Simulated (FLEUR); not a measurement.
# Magnetic state of Fe3Ge from several starts, part 3 of 3

A self-consistent run ends on one state, which hangs on the start. Several orders of Fe3Ge are started in FLEUR and their energies compared.

FLEUR MaX-R8.1; PBE; all-electron FLAPW, Dirac cores, scalar-relativistic bands.

So far, largest spin moment in the muffin-tin sphere (μB): step 2 (run 1 (ferro +++)) 2.27; step 4 (order 3, typed as antiferro q=(0,0,1/2) +-+--+) 2.13; step 5 (order 4, typed as antiferro q=(1/2,1/2,1/2) +-+-+-) 2.10.

**6. Run 5 (ferri ++-)**

Another pattern of signs weighs the neighbour shells otherwise.

The k list default-1 (kpts.xml, not shown) is a Γ-centred 8×8×8 mesh.

inp.xml

```
<?xml version="1.0" encoding="UTF-8" standalone="no"?>
<fleurInput fleurInputVersion="0.39">
   <comment>
      Fe3Ge
   </comment>
   <calculationSetup>
      <cutoffs Kmax="3.6" Gmax="10.8" GmaxXC="10.8" numbands="0"/>
      <scfLoop itmax="90" minDistance="0.00002" maxIterBroyd="15" imix="Anderson" alpha="0.05" precondParam="0.0" spinf="2.0" sdNocoIR="T"/>
      <coreElectrons ctail="T" frcor="F" kcrel="0" coretail_lmax="0"/>
      <xcFunctional name="pbe" relativisticCorrections="F"/>
      <magnetism jspins="2"/>
      <soc l_soc="F" theta="0.0" phi="0.0" spav="F"/>
      <expertModes spex="0" secvar="F"/>
      <geometryOptimization l_f="F" forcealpha="1.0" forcemix="BFGS" epsdisp="0.00001" epsforce="0.00001"/>
      <ldaU l_linMix="F" mixParam="0.05" spinf="1.0"/>
   </calculationSetup>
   <cell>
      <bzIntegration valenceElectrons="62.0" mode="hist" fermiSmearingEnergy="0.00183747">
         <kPointListSelection listName="default-1"/>
         <xi:include xmlns:xi="http://www.w3.org/2001/XInclude" href="kpts.xml"> </xi:include>
      </bzIntegration>
      <xi:include xmlns:xi="http://www.w3.org/2001/XInclude" href="sym.xml"> </xi:include>
      <bulkLattice scale="1.0">
         <bravaisMatrix>
            <row-1>    6.9173434617558840     0.0000000000000000     0.0000000000000000</row-1>
            <row-2>    0.0000000000000000     6.9173434617558840     0.0000000000000000</row-2>
            <row-3>    0.0000000000000000     0.0000000000000000     6.9173434617558840</row-3>
         </bravaisMatrix>
      </bulkLattice>
   </cell>
   <atomSpecies>
      <species name="Iron (Fe) 2.800" element="Fe" atomicNumber="26">
         <mtSphere radius="2.38" gridPoints="787" logIncrement="0.016"/>
         <atomicCutoffs lmax="8" lnonsphr="6"/>
         <electronConfig flipSpins="F">
            <coreConfig>(1s1/2) (2s1/2) (2p1/2) (2p3/2)</coreConfig>
            <valenceConfig>(3s1/2) (3p1/2) (3p3/2) (4s1/2) (3d3/2) (3d5/2)</valenceConfig>
            <stateOccupation state="(3d3/2)" spinUp="1.4" spinDown="1.0"/>
            <stateOccupation state="(3d5/2)" spinUp="3.0" spinDown="0.6"/>
         </electronConfig>
         <energyParameters s="4" p="4" d="3" f="4"/>
         <lo type="SCLO" l="0" n="3" eDeriv="0"/>
         <lo type="SCLO" l="1" n="3" eDeriv="0"/>
      </species>
      <species name="Iron (Fe) -2.800" element="Fe" atomicNumber="26">
         <mtSphere radius="2.38" gridPoints="787" logIncrement="0.016"/>
         <atomicCutoffs lmax="8" lnonsphr="6"/>
         <electronConfig flipSpins="F">
            <coreConfig>(1s1/2) (2s1/2) (2p1/2) (2p3/2)</coreConfig>
            <valenceConfig>(3s1/2) (3p1/2) (3p3/2) (4s1/2) (3d3/2) (3d5/2)</valenceConfig>
            <stateOccupation state="(3d3/2)" spinUp="1.0" spinDown="1.4"/>
            <stateOccupation state="(3d5/2)" spinUp="0.6" spinDown="3.0"/>
         </electronConfig>
         <energyParameters s="4" p="4" d="3" f="4"/>
         <lo type="SCLO" l="0" n="3" eDeriv="0"/>
         <lo type="SCLO" l="1" n="3" eDeriv="0"/>
      </species>
      <species name="Germanium (Ge)" element="Ge" atomicNumber="32">
         <mtSphere radius="2.38" gridPoints="787" logIncrement="0.016"/>
         <atomicCutoffs lmax="8" lnonsphr="6"/>
         <electronConfig flipSpins="F">
            <coreConfig>(1s1/2) (2s1/2) (2p1/2) (2p3/2) (3s1/2) (3p1/2) (3p3/2)</coreConfig>
            <valenceConfig>(4s1/2) (3d3/2) (3d5/2) (4p1/2) (4p3/2)</valenceConfig>
            <stateOccupation state="(4p1/2)" spinUp="0.333333" spinDown="0.333333"/>
            <stateOccupation state="(4p3/2)" spinUp="0.666667" spinDown="0.666667"/>
         </electronConfig>
         <energyParameters s="4" p="4" d="3" f="4"/>
      </species>
   </atomSpecies>
   <atomGroups>
      <atomGroup species="Iron (Fe) 2.800">
         <relPos label="                   1">.0000000000 1.000/2.000 1.000/2.000</relPos>
         <relPos label="                   2">1.000/2.000 1.000/2.000 .0000000000</relPos>
         <force calculate="T" relaxXYZ="TTT"/>
      </atomGroup>
      <atomGroup species="Iron (Fe) -2.800">
         <relPos label="                   3">1.000/2.000 .0000000000 1.000/2.000</relPos>
         <force calculate="T" relaxXYZ="TTT"/>
      </atomGroup>
      <atomGroup species="Germanium (Ge)">
         <relPos label="                   4">.0000000000 .0000000000 .0000000000</relPos>
         <force calculate="T" relaxXYZ="TTT"/>
      </atomGroup>
   </atomGroups>
   <output dos="F" band="F" slice="F">
      <bandDOS minEnergy="-.5*Htr" maxEnergy="0.5*Htr" sigma="0.015" storeEVData="T"/>
      <plotting iplot="0" polar="F">
         <plot TwoD="T" vec1="  1.0  0.0  0.0" vec2="  0.0  1.0  0.0" vec3="  0.0  0.0  1.0" zero="  0.0  0.0  0.0" file="plot"/>
      </plotting>
      <moessbauerParams electricFieldGradient="F" isomerShift="F" coreHyperfine="F" valenceHyperfine="F"/>
   </output>
</fleurInput>
```

crystal.txt

```
Fe3Ge
&input film=F cartesian=F /
3.66050052000  0.00000000000  0.00000000000
0.00000000000  3.66050052000  0.00000000000
0.00000000000  0.00000000000  3.66050052000
1.8897261246
1.0 1.0 1.0

4
26 0.00000000000  0.50000000000  0.50000000000 : 2.800
26 0.50000000000  0.50000000000  0.00000000000 : 2.800
26 0.50000000000  0.00000000000  0.50000000000 : -2.800
32 0.00000000000  0.00000000000  0.00000000000

&kpt div1=8 div2=8 div3=8 gamma=T /
```

Launch:

```sh
$ OMP_NUM_THREADS=1 inpgen -f crystal.txt > inpgen.log  # inp.xml is then edited as shown
$ OMP_NUM_THREADS=1 mpirun -n 4 fleur_MPI > fleur.log
```

Log:

```text
[banner, memory and clock lines left out]
Welcome to FLEUR        (www.flapw.de)
      MaX-Release 8.1          (www.max-centre.eu)

 ========== k-point set info ==========
 Selected k-point list: default-1
 k-point list type: mesh
 0 x 0 x 0
 Number of k points: 76

 [... set-up left out ...]
 Iteration:     1   Distance:      13.09680489 me/bohr^3
 Iteration:     2   Distance:      12.46582126 me/bohr^3
 Iteration:     3   Distance:       8.31106271 me/bohr^3
 Iteration:     4   Distance:       6.17149126 me/bohr^3
 Iteration:     5   Distance:       3.67952649 me/bohr^3
[...]
<sumOfEigenvalues value="    -3408.4079878191">
               <coreElectrons value="-3365.1620848566"/>
               <valenceElectrons value="-43.2459029625"/>
            </sumOfEigenvalues>
         [... left out ...]
            <freeEnergy value="-5917.4788426875"/>
            <extrapolationTo0K value="-5917.4780861015"/>
         </totalEnergy>
         <densityConvergence units="me/bohr^3">
            <chargeDensity spin="1" distance="0.0000043343"/>
            <chargeDensity spin="2" distance="0.0000055201"/>
            <overallChargeDensity distance="0.0000067504"/>
            <spinDensity distance="0.0000072766"/>
         </densityConvergence>
      </iteration>
```

Run time: 71 s. Hardware: 4 MPI ranks of Intel Xeon Platinum 8375C at 2.90GHz (Ice Lake), shared host; peak memory 0.31 GiB.

This step gave:

```
free energy                                                       : -161022.8024 eV
program's band gap on this mesh (in a metal only a level spacing) : 0.001776 eV
magnetization                                                     : 2.338 μB
final state                                                       : ferrimagnetic
largest moment                                                    : 2.207 μB
```

It lies 207 meV a seeded atom over the first start, and its largest moment is 2.21 μB against 2.27 μB.

**7. Start 6: antiferro q=(0,0,1/2) +-+-+-**

An opposed order shows whether neighbours prefer unlike signs.

The cell is doubled to 8 atoms to hold this order. The mesh is halved along the doubled vector, so that both cells sample the same points. The k list default-1 (kpts.xml, not shown) is a Γ-centred 8×8×4 mesh.

Edit inp.xml of step 6 so:

```diff
@@ -17,3 +17,3 @@
    <cell>
-      <bzIntegration valenceElectrons="62.0" mode="hist" fermiSmearingEnergy="0.00183747">
+      <bzIntegration valenceElectrons="124.0" mode="hist" fermiSmearingEnergy="0.00183747">
          <kPointListSelection listName="default-1"/>
@@ -26,3 +26,3 @@
             <row-2>    0.0000000000000000     6.9173434617558840     0.0000000000000000</row-2>
-            <row-3>    0.0000000000000000     0.0000000000000000     6.9173434617558840</row-3>
+            <row-3>    0.0000000000000000     0.0000000000000000    13.8346869235117680</row-3>
          </bravaisMatrix>
@@ -71,4 +71,4 @@
       <atomGroup species="Iron (Fe) 2.800">
-         <relPos label="                   1">.0000000000 1.000/2.000 1.000/2.000</relPos>
-         <relPos label="                   2">1.000/2.000 1.000/2.000 .0000000000</relPos>
+         <relPos label="                   1">.0000000000 1.000/2.000 1.000/4.000</relPos>
+         <relPos label="                   5">1.000/2.000 .0000000000 1.000/4.000</relPos>
          <force calculate="T" relaxXYZ="TTT"/>
@@ -76,3 +76,12 @@
       <atomGroup species="Iron (Fe) -2.800">
-         <relPos label="                   3">1.000/2.000 .0000000000 1.000/2.000</relPos>
+         <relPos label="                   2">.0000000000 1.000/2.000 -1.000/4.000</relPos>
+         <relPos label="                   6">1.000/2.000 .0000000000 -1.000/4.000</relPos>
+         <force calculate="T" relaxXYZ="TTT"/>
+      </atomGroup>
+      <atomGroup species="Iron (Fe) 2.800">
+         <relPos label="                   3">1.000/2.000 1.000/2.000 .0000000000</relPos>
+         <force calculate="T" relaxXYZ="TTT"/>
+      </atomGroup>
+      <atomGroup species="Iron (Fe) -2.800">
+         <relPos label="                   4">1.000/2.000 1.000/2.000 1.000/2.000</relPos>
          <force calculate="T" relaxXYZ="TTT"/>
@@ -80,3 +89,7 @@
       <atomGroup species="Germanium (Ge)">
-         <relPos label="                   4">.0000000000 .0000000000 .0000000000</relPos>
+         <relPos label="                   7">.0000000000 .0000000000 .0000000000</relPos>
+         <force calculate="T" relaxXYZ="TTT"/>
+      </atomGroup>
+      <atomGroup species="Germanium (Ge)">
+         <relPos label="                   8">.0000000000 .0000000000 1.000/2.000</relPos>
          <force calculate="T" relaxXYZ="TTT"/>
```

crystal.txt

```
Fe3Ge
&input film=F cartesian=F /
3.66050052000  0.00000000000  0.00000000000
0.00000000000  3.66050052000  0.00000000000
0.00000000000  0.00000000000  7.32100104000
1.8897261246
1.0 1.0 1.0

8
26 0.00000000000  0.50000000000  0.25000000000 : 2.800
26 0.00000000000  0.50000000000  0.75000000000 : -2.800
26 0.50000000000  0.50000000000  0.00000000000 : 2.800
26 0.50000000000  0.50000000000  0.50000000000 : -2.800
26 0.50000000000  0.00000000000  0.25000000000 : 2.800
26 0.50000000000  0.00000000000  0.75000000000 : -2.800
32 0.00000000000  0.00000000000  0.00000000000
32 0.00000000000  0.00000000000  0.50000000000

&kpt div1=8 div2=8 div3=4 gamma=T /
```

Log:

```text
[banner, memory and clock lines left out]
Welcome to FLEUR        (www.flapw.de)
      MaX-Release 8.1          (www.max-centre.eu)

 ========== k-point set info ==========
 Selected k-point list: default-1
 k-point list type: mesh
 0 x 0 x 0
 Number of k points: 48

 [... set-up left out ...]
 Iteration:     1   Distance:      11.57886560 me/bohr^3
 Iteration:     2   Distance:      11.12267175 me/bohr^3
 Iteration:     3   Distance:       9.00888992 me/bohr^3
 Iteration:     4   Distance:       5.59069515 me/bohr^3
 Iteration:     5   Distance:       3.40068532 me/bohr^3
[...]
<sumOfEigenvalues value="    -6816.7441798998">
               <coreElectrons value="-6730.2701504186"/>
               <valenceElectrons value="-86.4740294812"/>
            </sumOfEigenvalues>
         [... left out ...]
            <freeEnergy value="-11834.9782219040"/>
            <extrapolationTo0K value="-11834.9765104876"/>
         </totalEnergy>
         <densityConvergence units="me/bohr^3">
            <chargeDensity spin="1" distance="0.0000060888"/>
            <chargeDensity spin="2" distance="0.0000036673"/>
            <overallChargeDensity distance="0.0000072832"/>
            <spinDensity distance="0.0000069283"/>
         </densityConvergence>
      </iteration>
```

The job ended after 4.5 min (4 MPI ranks; peak memory 0.52 GiB).

This step gave:

* free energy: -322046.1636 eV
* program's band gap on this mesh (in a metal only a level spacing): 6.40e-8 eV
* magnetization: 0 μB
* final state: antiferromagnetic
* largest moment: 2.307 μB

It lies 114 meV a seeded atom over the first start, and its largest moment is 2.31 μB against 2.27 μB.

**8. Run 7 (no spin polarisation)**

Without spin polarisation no moment can form, so the difference from the other runs is what forming moments gains.

The k list default-1 (kpts.xml, not shown) is a Γ-centred 8×8×8 mesh.

inp.xml

```
<?xml version="1.0" encoding="UTF-8" standalone="no"?>
<fleurInput fleurInputVersion="0.39">
   <comment>
      Fe3Ge
   </comment>
   <calculationSetup>
      <cutoffs Kmax="3.6" Gmax="10.8" GmaxXC="10.8" numbands="0"/>
      <scfLoop itmax="90" minDistance="0.00002" maxIterBroyd="15" imix="Anderson" alpha="0.05" precondParam="0.0" spinf="2.0" sdNocoIR="T"/>
      <coreElectrons ctail="T" frcor="F" kcrel="0" coretail_lmax="0"/>
      <xcFunctional name="pbe" relativisticCorrections="F"/>
      <magnetism jspins="1"/>
      <soc l_soc="F" theta="0.0" phi="0.0" spav="F"/>
      <expertModes spex="0" secvar="F"/>
      <geometryOptimization l_f="F" forcealpha="1.0" forcemix="BFGS" epsdisp="0.00001" epsforce="0.00001"/>
      <ldaU l_linMix="F" mixParam="0.05" spinf="1.0"/>
   </calculationSetup>
   <cell>
      <bzIntegration valenceElectrons="62.0" mode="hist" fermiSmearingEnergy="0.00183747">
         <kPointListSelection listName="default-1"/>
         <xi:include xmlns:xi="http://www.w3.org/2001/XInclude" href="kpts.xml"> </xi:include>
      </bzIntegration>
      <xi:include xmlns:xi="http://www.w3.org/2001/XInclude" href="sym.xml"> </xi:include>
      <bulkLattice scale="1.0">
         <bravaisMatrix>
            <row-1>    6.9173434617558840     0.0000000000000000     0.0000000000000000</row-1>
            <row-2>    0.0000000000000000     6.9173434617558840     0.0000000000000000</row-2>
            <row-3>    0.0000000000000000     0.0000000000000000     6.9173434617558840</row-3>
         </bravaisMatrix>
      </bulkLattice>
   </cell>
   <atomSpecies>
      <species name="Iron (Fe)" element="Fe" atomicNumber="26">
         <mtSphere radius="2.38" gridPoints="787" logIncrement="0.016"/>
         <atomicCutoffs lmax="8" lnonsphr="6"/>
         <electronConfig flipSpins="F">
            <coreConfig>(1s1/2) (2s1/2) (2p1/2) (2p3/2)</coreConfig>
            <valenceConfig>(3s1/2) (3p1/2) (3p3/2) (4s1/2) (3d3/2) (3d5/2)</valenceConfig>
            <stateOccupation state="(3d3/2)" spinUp="1.200000" spinDown="1.200000"/>
            <stateOccupation state="(3d5/2)" spinUp="1.800000" spinDown="1.800000"/>
         </electronConfig>
         <energyParameters s="4" p="4" d="3" f="4"/>
         <lo type="SCLO" l="0" n="3" eDeriv="0"/>
         <lo type="SCLO" l="1" n="3" eDeriv="0"/>
      </species>
      <species name="Germanium (Ge)" element="Ge" atomicNumber="32">
         <mtSphere radius="2.38" gridPoints="787" logIncrement="0.016"/>
         <atomicCutoffs lmax="8" lnonsphr="6"/>
         <electronConfig flipSpins="F">
            <coreConfig>(1s1/2) (2s1/2) (2p1/2) (2p3/2) (3s1/2) (3p1/2) (3p3/2)</coreConfig>
            <valenceConfig>(4s1/2) (3d3/2) (3d5/2) (4p1/2) (4p3/2)</valenceConfig>
            <stateOccupation state="(4p1/2)" spinUp="0.333333" spinDown="0.333333"/>
            <stateOccupation state="(4p3/2)" spinUp="0.666667" spinDown="0.666667"/>
         </electronConfig>
         <energyParameters s="4" p="4" d="3" f="4"/>
      </species>
   </atomSpecies>
   <atomGroups>
      <atomGroup species="Iron (Fe)">
         <relPos label="                   1">.0000000000 1.000/2.000 1.000/2.000</relPos>
         <relPos label="                   2">1.000/2.000 1.000/2.000 .0000000000</relPos>
         <relPos label="                   3">1.000/2.000 .0000000000 1.000/2.000</relPos>
         <force calculate="T" relaxXYZ="TTT"/>
      </atomGroup>
      <atomGroup species="Germanium (Ge)">
         <relPos label="                   4">.0000000000 .0000000000 .0000000000</relPos>
         <force calculate="T" relaxXYZ="TTT"/>
      </atomGroup>
   </atomGroups>
   <output dos="F" band="F" slice="F">
      <bandDOS minEnergy="-.5*Htr" maxEnergy="0.5*Htr" sigma="0.015" storeEVData="T"/>
      <plotting iplot="0" polar="F">
         <plot TwoD="T" vec1="  1.0  0.0  0.0" vec2="  0.0  1.0  0.0" vec3="  0.0  0.0  1.0" zero="  0.0  0.0  0.0" file="plot"/>
      </plotting>
      <moessbauerParams electricFieldGradient="F" isomerShift="F" coreHyperfine="F" valenceHyperfine="F"/>
   </output>
</fleurInput>
```

crystal.txt

```
Fe3Ge
&input film=F cartesian=F /
3.66050052000  0.00000000000  0.00000000000
0.00000000000  3.66050052000  0.00000000000
0.00000000000  0.00000000000  3.66050052000
1.8897261246
1.0 1.0 1.0

4
26 0.00000000000  0.50000000000  0.50000000000
26 0.50000000000  0.50000000000  0.00000000000
26 0.50000000000  0.00000000000  0.50000000000
32 0.00000000000  0.00000000000  0.00000000000

&kpt div1=8 div2=8 div3=8 gamma=T /
```

Log:

```text
[banner, memory and clock lines left out]
Welcome to FLEUR        (www.flapw.de)
      MaX-Release 8.1          (www.max-centre.eu)

 ========== k-point set info ==========
 Selected k-point list: default-1
 k-point list type: mesh
 0 x 0 x 0
 Number of k points: 36

 [... set-up left out ...]
 Iteration:     1   Distance:       8.96983501 me/bohr^3
 Iteration:     2   Distance:       7.81838589 me/bohr^3
 Iteration:     3   Distance:       5.74288689 me/bohr^3
 Iteration:     4   Distance:       2.41620157 me/bohr^3
 Iteration:     5   Distance:       2.10865587 me/bohr^3
[...]
<FermiEnergy value="0.3640382062" units="Htr"/>
         [... left out ...]
         <totalEnergy value="    -5917.4446505221" units="Htr">
            <sumOfEigenvalues value="    -3408.8100651981">
               <coreElectrons value="-3365.5337247393"/>
               <valenceElectrons value="-43.2763404588"/>
            </sumOfEigenvalues>
         [... left out ...]
            <freeEnergy value="-5917.4484783166"/>
            <extrapolationTo0K value="-5917.4465644194"/>
         </totalEnergy>
         <densityConvergence units="me/bohr^3">
            <chargeDensity spin="1" distance="0.0000033448"/>
         </densityConvergence>
      </iteration>
```

Run time: 12 s. Hardware: 4 MPI ranks; peak memory 0.22 GiB.

Numbers from this step:

* free energy: -161021.9761 eV
* program's band gap on this mesh (in a metal only a level spacing): 0.01062 eV
* final state: non-magnetic (no spin polarisation)

It lies 483 meV a seeded atom over the first start.

**9. Ranking**

Free energies are divided by the number of seeded atoms, so that cells of unlike size compare. Wavevectors q in the names are fractions of the primitive cell's reciprocal vectors.

Orders:

| start | final state | typed order kept | energy over the lowest (meV a seeded atom) | largest sphere moment (μB) | net moment (μB a primitive cell) | mesh matched | CPU time (s) |
| --- | --- | --- | --- | --- | --- | --- | --- |
| ferro +++ | ferromagnetic, with opposed induced moments | yes | 0 | 2.27 | 6.567 | yes | 123.6 |
| antiferro q=(0,0,1/2) +-+--+ | antiferromagnetic | yes | 203.8 | 2.132 | 0 | yes | 1016 |
| antiferro q=(1/2,1/2,1/2) +-+-+- | antiferromagnetic | yes | 143.1 | 2.099 | 0 | yes | 1202 |
| ferri ++- | ferrimagnetic | yes | 207.4 | 2.207 | 2.338 | yes | 282.5 |
| antiferro q=(0,0,1/2) +-+-+- | antiferromagnetic | yes | 114.3 | 2.307 | 0 | yes | 1069 |
| no spin polarisation | non-magnetic | - | 482.8 | 0 | 0 | yes | 46.97 |

**10. Summary of results**

| Quantity | Value |
| --- | --- |
| lowest state found | ferromagnetic (typed ferro +++) |
| largest site spin moment | 2.27 μB |
| next finished state | antiferromagnetic, 114 meV a seeded atom higher |
| energy gained by spin polarisation | 483 meV a seeded atom |

What this shows: The lowest state found is ferromagnetic, reached from the start ferro +++, with moments up to 2.27 μB. The next finished state costs 114 meV a seeded atom. 1 start gave no converged result and is missing from the ranking; where cut off, the energy had nearly settled 149 meV a seeded atom over the lowest. Only 7 starts were tried; other patterns of signs, canted and longer-period orders were not.

[Logs and program files are shortened in this print: banners, set-up blocks, solver, clock and traceback lines can be left out without a mark of their own.]

[Logs are printed without paths, hosts, clocks, repeated set-up lines and the standing remarks that a program may print on its own settings, such as how far it seeks lower states.]

[Hosts, paths, dates, database ids (printed as entryN), source tags and the programs' standing remarks are cut or masked in the printed files.]

[Where a cell is said to come from a database of computed structures, the database is the Materials Project.]
